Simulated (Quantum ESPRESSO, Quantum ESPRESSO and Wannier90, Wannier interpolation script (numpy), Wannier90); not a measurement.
# MnRh: intrinsic Hall effects

How large a transverse current does the Berry curvature of MnRh drive, and how does it follow the filling?

Method: PBE, plane waves, spinors with spin–orbit coupling; Wannier interpolation, in Quantum ESPRESSO and Wannier90.

**1. The starting structure**

It takes space group P4/mmm (No. 123, tetragonal). The conventional cell has a = 2.779 Å, b = 2.779 Å, c = 3.560 Å, α = 90.00°, β = 90.00°, γ = 90.00°. Nearest to Mn lie 8 Rh at 2.65 Å and 4 Mn at 2.78 Å. Nearest to Rh lie 8 Mn at 2.65 Å and 4 Rh at 2.78 Å. Farther neighbours are not listed.

The cell is taken from the Crystallography Open Database. 

**2. The state with spin–orbit coupling**

Anomalous and spin Hall currents need spin–orbit coupling here, so the states are spinors from the start. The run fixes the density and the energy scale for the windows of the Wannier step. With the coupling on, the direction of the moments lowers the symmetry and decides which components may be finite.

Starting order: parallel moments, majority spin along (0.00, 0.00, 1.00).

scf.in reads:

```
&control
  calculation = 'scf', prefix = 'w', outdir = './tmp', pseudo_dir = './pseudo'
/
&system
  ibrav = 0, nat = 2, ntyp = 2
  ecutwfc = 82
  occupations = 'smearing', smearing = 'fd', degauss = 0.003675
  nbnd = 55
  noncolin = .true., lspinorb = .true.
  starting_magnetization(1) = 0.350, angle1(1) = 0.0000, angle2(1) = 0.0000
/
&electrons
  conv_thr = 1e-09, mixing_beta = 0.4, mixing_mode = 'plain', electron_maxstep = 100
/
CELL_PARAMETERS angstrom
 2.77892965 0.00000000 0.00000000
 0.00000000 2.77892965 0.00000000
 0.00000000 0.00000000 3.56000000
ATOMIC_SPECIES
 Mn 1.0 Mn.upf
 Rh 1.0 Rh.upf
ATOMIC_POSITIONS crystal
 Mn 0.00000000 0.00000000 0.00000000
 Rh 0.50000000 0.50000000 0.50000000
K_POINTS automatic
 8 8 6 0 0 0
```

The run is started by

```console
OMP_NUM_THREADS=1 mpirun -n 4 pw.x -nk 4 -in scf.in > scf.out
```

The log of the run:

```text
[excerpt: banner, timings and solver notes left out]
Program PWSCF v.7.5 starts
     bravais-lattice index     =            0
     lattice parameter (alat)  =       5.2514  a.u.
     unit-cell volume          =     185.5247 (a.u.)^3
     number of atoms/cell      =            2
     number of atomic types    =            2
     number of electrons       =        32.00
     number of Kohn-Sham states=           55
     kinetic-energy cutoff     =      82.0000  Ry
     charge density cutoff     =     328.0000  Ry
     scf convergence threshold =      1.0E-09
     mixing beta               =       0.4000
     number of iterations used =            8  plain     mixing
     Exchange-correlation= PBE
                           (   1   4   3   4   0   0   0)
     Noncollinear calculation with spin-orbit
     celldm(1)=   5.251416  celldm(2)=   0.000000  celldm(3)=   0.000000
     celldm(4)=   0.000000  celldm(5)=   0.000000  celldm(6)=   0.000000
     crystal axes: (cart. coord. in units of alat)
               a(1) = (   1.000000   0.000000   0.000000 )
               a(2) = (   0.000000   1.000000   0.000000 )
               a(3) = (   0.000000   0.000000   1.281069 )
     reciprocal axes: (cart. coord. in units 2 pi/alat)
               b(1) = (  1.000000  0.000000  0.000000 )
               b(2) = (  0.000000  1.000000  0.000000 )
               b(3) = (  0.000000  0.000000  0.780598 )
     PseudoPot. # 1 for Mn read from file:
     ./pseudo/Mn.upf
     Pseudo is Norm-conserving + core correction, Zval = 15.0
     Generated using ONCVPSP code by D. R. Hamann
     PseudoPot. # 2 for Rh read from file:
     ./pseudo/Rh.upf
     Pseudo is Norm-conserving + core correction, Zval = 17.0
     Generated using ONCVPSP code by D. R. Hamann
     atomic species   valence    mass     pseudopotential
     Mn               15.00     1.00000     Mn( 1.00)
     Rh               17.00     1.00000     Rh( 1.00)
     16 Sym. Ops., with inversion, found
   Cartesian axes
     site n.     atom                  positions (alat units)
         1        Mn     tau(   1) = (   0.0000000   0.0000000   0.0000000  )
         2        Rh     tau(   2) = (   0.5000000   0.5000000   0.6405344  )
     number of k points=    60  Fermi-Dirac smearing, width (Ry)=  0.0037
                       cart. coord. in units 2pi/alat
        k(    1) = (   0.0000000   0.0000000   0.0000000), wk =   0.0026042
        k(    2) = (   0.0000000   0.0000000   0.1300997), wk =   0.0052083
[... cut ...]
    18.2953  18.3099  18.3115  18.3840  19.0591  19.9325  19.9426  20.0635
    20.1666  20.6545  21.8229  22.2427  22.5186  22.6756  23.6030  23.7245
    28.2831  28.7036  29.3631  29.9113  31.2482  31.6125  31.8359  32.0348
    32.1391  32.3547  33.2820  33.3389  40.7771  40.8422  41.3106
          k =-0.5000-0.5000 0.2602 (  2324 PWs)   bands (ev):
   -61.6786 -59.2539 -59.0958 -58.2524 -31.1309 -30.6301 -30.2230 -29.8638
   -29.8571 -27.2927 -26.8662 -26.5588 -26.0909 -25.9667 -25.9539 -25.8902
    14.1817  14.4167  14.8164  14.8710  14.8899  15.3142  15.4069  16.5757
    16.8884  16.9437  17.8123  18.2960  18.6479  18.8378  18.9191  19.7311
    19.9525  20.1715  21.4986  22.2455  24.8547  25.0403  25.8343  25.9916
    28.0314  28.1310  29.3125  29.4291  29.7615  29.9243  30.4402  30.6074
    30.7162  31.2191  31.2650  31.3065  42.7862  42.8289  43.1862
          k =-0.5000-0.5000-0.3903 (  2320 PWs)   bands (ev):
   -61.6785 -59.2538 -59.0957 -58.2523 -31.1296 -30.6317 -30.2090 -29.8718
   -29.8635 -27.2862 -26.8681 -26.5548 -26.0930 -25.9758 -25.9611 -25.8942
    14.5439  14.6219  15.2746  15.3360  15.3755  15.3971  15.4985  16.0766
    16.1054  17.4702  17.7187  18.2913  18.3487  18.4127  18.4946  18.6517
    19.9533  20.1752  21.3035  22.2462  27.0301  27.4262  27.6455  27.6551
    27.7021  27.7975  28.1600  28.2637  28.4672  28.4768  29.1684  29.3997
    30.4483  30.4765  30.5460  31.0205  44.6271  44.6418  44.9499
     the Fermi energy is    19.1381 ev
!    total energy              =    -452.38600026 Ry
     estimated scf accuracy    <          6.5E-10 Ry
     smearing contrib. (-TS)   =      -0.00146493 Ry
     internal energy E=F+TS    =    -452.38453533 Ry
     The total energy is F=E-TS. E is the sum of the following terms:
     one-electron contribution =    -141.93827538 Ry
     hartree contribution      =      91.39886841 Ry
     xc contribution           =     -74.52054251 Ry
     ewald contribution        =    -327.32458585 Ry
     total magnetization       =     0.00     0.00     3.60 Bohr mag/cell
     absolute magnetization    =     3.73 Bohr mag/cell
     convergence has been achieved in  13 iterations
     XML data file, charge density, pseudopotentials, collected wavefunctions
     Called by init_run:
     Called by electrons:
     Called by c_bands:
     Called by *egterg:
     Called by h_psi:
                                        0.00s GPU  (     693 calls)
     General routines
     Parallel routines
=------------------------------------------------------------------------------=
   JOB DONE.
=------------------------------------------------------------------------------=
=------------------------------------------------------------------------------=
   JOB DONE.
=------------------------------------------------------------------------------=
```

Elapsed: 53 s, on 4 MPI ranks of Intel Xeon Platinum 8488C (Sapphire Rapids), shared host.

Numbers from this step:

```yaml
fermi_energy: 19.14 eV
magnetization: 0, 0, 3.6 μB
absolute_magnetization: 3.73 μB
```

Spin moment in the sphere by atom:

| atom | x (μB) | y (μB) | z (μB) | size |
| --- | --- | --- | --- | --- |
| Mn1 | 0.00 | 0.00 | 3.37 | 3.37 |
| Rh2 | 0.00 | 0.00 | 0.15 | 0.15 |

The run ends ferromagnetic, in the typed pattern.

**3. States along a path**

A path that lies mostly off the mesh serves as the test of the interpolation.

bands.in reads:

```
&control
  calculation = 'bands', prefix = 'w', outdir = './tmp', pseudo_dir = './pseudo', verbosity = 'low'
/
&system
  ibrav = 0, nat = 2, ntyp = 2
  ecutwfc = 82
  occupations = 'smearing', smearing = 'fd', degauss = 0.003675
  nbnd = 55
  noncolin = .true., lspinorb = .true.
  starting_magnetization(1) = 0.350, angle1(1) = 0.0000, angle2(1) = 0.0000
/
&electrons
  conv_thr = 1e-09, mixing_beta = 0.4, mixing_mode = 'plain', electron_maxstep = 100, diago_full_acc = .true.
/
CELL_PARAMETERS angstrom
 2.77892965 0.00000000 0.00000000
 0.00000000 2.77892965 0.00000000
 0.00000000 0.00000000 3.56000000
ATOMIC_SPECIES
 Mn 1.0 Mn.upf
 Rh 1.0 Rh.upf
ATOMIC_POSITIONS crystal
 Mn 0.00000000 0.00000000 0.00000000
 Rh 0.50000000 0.50000000 0.50000000
K_POINTS crystal_b
6
 0.00000000 0.00000000 0.00000000 10
 0.00000000 0.50000000 0.00000000 10
 0.50000000 0.50000000 0.00000000 10
 0.00000000 0.00000000 0.00000000 10
 0.00000000 0.00000000 0.50000000 10
 0.00000000 0.50000000 0.50000000 10
```

The run is started by

```console
OMP_NUM_THREADS=1 mpirun -n 4 pw.x -nk 4 -in bands.in > bands.out
```

The log of the run:

```text
[excerpt: banner, timings and solver notes left out]
[banner, memory and clock lines left out]
     bravais-lattice index     =            0
     lattice parameter (alat)  =       5.2514  a.u.
     unit-cell volume          =     185.5247 (a.u.)^3
     number of atoms/cell      =            2
     number of atomic types    =            2
     number of electrons       =        32.00
     number of Kohn-Sham states=           55
     kinetic-energy cutoff     =      82.0000  Ry
     charge density cutoff     =     328.0000  Ry
     Exchange-correlation= PBE
[...]
-61.6904 -59.2783 -59.1205 -58.2652 -31.0913 -30.6622 -30.1707 -29.8036
   -29.7896 -27.2444 -26.9084 -26.5111 -25.9953 -25.9693 -25.7794 -25.7541
    13.4369  13.9928  14.0406  14.7217  15.9906  16.0335  16.6625  16.8068
    16.9185  17.2885  17.6844  18.3311  18.9690  19.2495  19.3747  19.4003
    19.4891  19.6046  19.7621  19.9860  20.4734  21.6621  21.6974  21.9559
    26.1436  26.3650  27.1942  27.6030  35.5259  35.6445  35.6818  35.7130
    37.8545  38.8508  40.9104  41.0251  41.1324  41.5198  42.8415
     XML data file, pseudopotentials, collected wavefunctions
                                        0.00s GPU  (     487 calls)
                                        0.00s GPU  (     487 calls)
```

The job ended after 25 s (4 MPI ranks; 100 s of CPU time).

**4. States on the Wannier mesh**

This interface needs every point of a uniform mesh, without symmetry, and many empty states for the outer window.

nscf.in reads:

```
&control
  calculation = 'nscf', prefix = 'w', outdir = './tmp', pseudo_dir = './pseudo', verbosity = 'low'
/
&system
  ibrav = 0, nat = 2, ntyp = 2
  ecutwfc = 82
  occupations = 'smearing', smearing = 'fd', degauss = 0.003675
  nbnd = 90
  noncolin = .true., lspinorb = .true.
  starting_magnetization(1) = 0.350, angle1(1) = 0.0000, angle2(1) = 0.0000
  nosym = .true., noinv = .true.
/
&electrons
  conv_thr = 1e-09, mixing_beta = 0.4, mixing_mode = 'plain', electron_maxstep = 100, diago_full_acc = .true.
/
CELL_PARAMETERS angstrom
 2.77892965 0.00000000 0.00000000
 0.00000000 2.77892965 0.00000000
 0.00000000 0.00000000 3.56000000
ATOMIC_SPECIES
 Mn 1.0 Mn.upf
 Rh 1.0 Rh.upf
ATOMIC_POSITIONS crystal
 Mn 0.00000000 0.00000000 0.00000000
 Rh 0.50000000 0.50000000 0.50000000
K_POINTS crystal
100
 0.0000000000 0.0000000000 0.0000000000 0.01000000
 0.0000000000 0.0000000000 0.2500000000 0.01000000
 0.0000000000 0.0000000000 0.5000000000 0.01000000
 ... (the rest of the uniform mesh)
```

The run is started by

```console
OMP_NUM_THREADS=1 mpirun -n 4 pw.x -nk 4 -in nscf.in > nscf.out
```

The log of the run:

```text
[excerpt: banner, timings and solver notes left out]
[banner, memory and clock lines left out]
     bravais-lattice index     =            0
     lattice parameter (alat)  =       5.2514  a.u.
     unit-cell volume          =     185.5247 (a.u.)^3
     number of atoms/cell      =            2
     number of atomic types    =            2
     number of electrons       =        32.00
     number of Kohn-Sham states=           90
     kinetic-energy cutoff     =      82.0000  Ry
     charge density cutoff     =     328.0000  Ry
[...]
new r_m :   0.3936 (alat units)  2.0668 (a.u.) for type    2
     The potential is recalculated from file :
     ./tmp/w.save/charge-density
     Starting wfcs are   40 randomized atomic wfcs +   50 random wfcs
     Band Structure Calculation
     End of band structure calculation
     Number of k-points >= 100: set verbosity='high' to print the bands.
     the Fermi energy is    19.1431 ev
     (compare with:    19.1381 eV, computed in scf)
     XML data file, pseudopotentials, collected wavefunctions
                                        0.00s GPU  (     892 calls)
                                        0.00s GPU  (     892 calls)
```

Wall time 94 s (4 MPI ranks); 6.2 min of CPU time.

**5. Overlaps, projections and spin matrices**

Overlaps between neighbouring points give spreads and the position operator; the spin matrices serve the spin current.

pw2wan.in reads:

```
&inputpp
  outdir = './tmp', prefix = 'w', seedname = 'w'
  write_mmn = .true., write_amn = .true., write_spn = .true., spn_formatted = .true.
/
```

The run is started by

```console
OMP_NUM_THREADS=1 mpirun -n 4 pw2wannier90.x -in pw2wan.in > pw2wannier90.out
```

The log of the run:

```text
[excerpt: banner, timings and solver notes left out]
[banner, memory and clock lines left out]
     Reading nscf_save data
     ./tmp/w.save/
     IMPORTANT: XC functional enforced from input :
     Exchange-correlation= PBE
                           (   1   4   3   4   0   0   0)
     Any further DFT definition will be discarded
     Please, verify this is what you really want
     Reading collected, re-writing distributed wavefunctions
      Spin CASE ( non-collinear )
  Wannier mode is: standalone
  -----------------
  *** Reading nnkp
  -----------------
[...]
0.000000    0.000000    0.000000  1  1  1    1.000000
[... cut ...]
  *** Compute  A projections
  Number of local k points =      100
  AMN calculated
  ---------------
  *** Compute  M
  ---------------
  Number of local k points =      100
  MMN calculated
  ------------------
  *** Compute  Spin
  ------------------
  Number of local k points =      100
  SPIN calculated
  *** Orbital terms are not computed
  *** SHC terms are not computed
  ----------------
  *** Write bands
  ----------------
  *** Plot info is not printed
  *** Parity info is not printed
  ------------
  *** Stop pp
  ------------
     Internal routines:
     Internal routines:
```

Run time: 23 s. Hardware: 4 MPI ranks; 91 s of CPU time.

**6. Wannier90**

The subspace is chosen for smoothness across the zone with the frozen states kept; with no localisation steps the functions are the projections of the trial orbitals on that subspace.

w.win reads:

```
num_wann = 36
num_bands = 74
exclude_bands = 1-16
dis_win_max = 65.84
dis_froz_max = 22.14
dis_num_iter = 40
dis_conv_tol = 1e-7
dis_mix_ratio = 0.8
num_iter = 0
conv_tol = 1e-6
conv_window = 4
num_print_cycles = 50
guiding_centres = true
spinors = true
spn_formatted = true
write_u_matrices = true
begin projections
f=0.000000,0.000000,0.000000:s;p;d
f=0.500000,0.500000,0.500000:s;p;d
end projections
begin unit_cell_cart
ang
 2.77892965 0.00000000 0.00000000
 0.00000000 2.77892965 0.00000000
 0.00000000 0.00000000 3.56000000
end unit_cell_cart
begin atoms_frac
Mn 0.00000000 0.00000000 0.00000000
Rh 0.50000000 0.50000000 0.50000000
end atoms_frac
mp_grid = 5 5 4
begin kpoints
 0.0000000000 0.0000000000 0.0000000000
 0.0000000000 0.0000000000 0.2500000000
 0.0000000000 0.0000000000 0.5000000000
 ... (the rest of the uniform mesh)
end kpoints
```

The run is started by

```console
OMP_NUM_THREADS=1 mpirun -n 4 wannier90.x w > wannier90.out
```

The log of the run:

```text
[excerpt: banners, tables of k-points and intermediate centres left out]
                                    SYSTEM
                                    ------
                              Lattice Vectors (Ang)
                    a_1     2.778930   0.000000   0.000000
                    a_2     0.000000   2.778930   0.000000
                    a_3     0.000000   0.000000   3.560000
                   Unit Cell Volume:      27.49192  (Ang^3)
                        Reciprocal-Space Vectors (Ang^-1)
                    b_1     2.261009   0.000000   0.000000
                    b_2     0.000000   2.261009   0.000000
                    b_3     0.000000   0.000000   1.764940
 *----------------------------------------------------------------------------*
 |   Site       Fractional Coordinate          Cartesian Coordinate (Ang)     |
 +----------------------------------------------------------------------------+
 | mn   1   0.00000   0.00000   0.00000   |    0.00000   0.00000   0.00000    |
 | rh   1   0.50000   0.50000   0.50000   |    1.38946   1.38946   1.78000    |
 *----------------------------------------------------------------------------*
                                ------------
                                K-POINT GRID
[... cut ...]
  WF centre and spread   18  ( -0.000000,  0.000000, -0.000000 )     0.61792624
  WF centre and spread   19  (  1.389465,  1.389465,  1.780000 )     1.92563013
  WF centre and spread   20  (  1.389465,  1.389465,  1.780000 )     1.92424325
  WF centre and spread   21  (  1.389465,  1.389465,  1.780000 )     2.00494702
  WF centre and spread   22  (  1.389465,  1.389465,  1.780000 )     2.02712980
  WF centre and spread   23  (  1.389465,  1.389465,  1.780000 )     1.90643496
  WF centre and spread   24  (  1.389465,  1.389465,  1.780000 )     1.91214411
  WF centre and spread   25  (  1.389465,  1.389465,  1.780000 )     1.90643496
  WF centre and spread   26  (  1.389465,  1.389465,  1.780000 )     1.91214411
  WF centre and spread   27  (  1.389465,  1.389465,  1.780000 )     0.78844332
  WF centre and spread   28  (  1.389465,  1.389465,  1.780000 )     0.77957402
  WF centre and spread   29  (  1.389465,  1.389465,  1.780000 )     0.76082002
  WF centre and spread   30  (  1.389465,  1.389465,  1.780000 )     0.75015439
  WF centre and spread   31  (  1.389465,  1.389465,  1.780000 )     0.76082002
  WF centre and spread   32  (  1.389465,  1.389465,  1.780000 )     0.75015439
  WF centre and spread   33  (  1.389465,  1.389465,  1.780000 )     0.74638893
  WF centre and spread   34  (  1.389465,  1.389465,  1.780000 )     0.74562977
  WF centre and spread   35  (  1.389465,  1.389465,  1.780000 )     0.77449883
  WF centre and spread   36  (  1.389465,  1.389465,  1.780000 )     0.76750274
  Sum of centres and spreads ( 25.010367, 25.010367, 32.040000 )    42.09060105
         Spreads (Ang^2)       Omega I      =    23.913568224
        ================       Omega D      =     0.000031659
                               Omega OD     =    18.177001168
    Final Spread (Ang^2)       Omega Total  =    42.090601051
 Writing checkpoint file w.chk... done
 *---------------------------------------------------------------------------*
 |                               PLOTTING                                    |
 *---------------------------------------------------------------------------*
 *===========================================================================*
 *===========================================================================*
 All done: wannier90 exiting
```

Hardware: 4 MPI ranks.

Wannier90's subspace iteration was stopped at its cap, which is common practice; the check of the interpolation is the first test of the model.

Read from the output:

```
gauge-invariant spread : 23.91 Å²
diagonal spread        : 3.17e-5 Å²
off-diagonal spread    : 18.18 Å²
total spread           : 42.09 Å²
```

(Part 1 of 3 ends here.)

[Logs and program files are shortened in this print: banners, set-up blocks, solver, clock and traceback lines can be left out without a mark of their own.]

[Logs are printed without paths, hosts, clocks, repeated set-up lines and the standing remarks that a program may print on its own settings, such as how far it seeks lower states.]

[Hosts, paths, dates, database ids (printed as entryN), source tags and the programs' standing remarks are cut or masked in the printed files.]

[Where a cell is said to come from a database of computed structures, the database is the Materials Project.]

[Lattice constants of own cells that a recipe calls measured were typed without a cited source.]
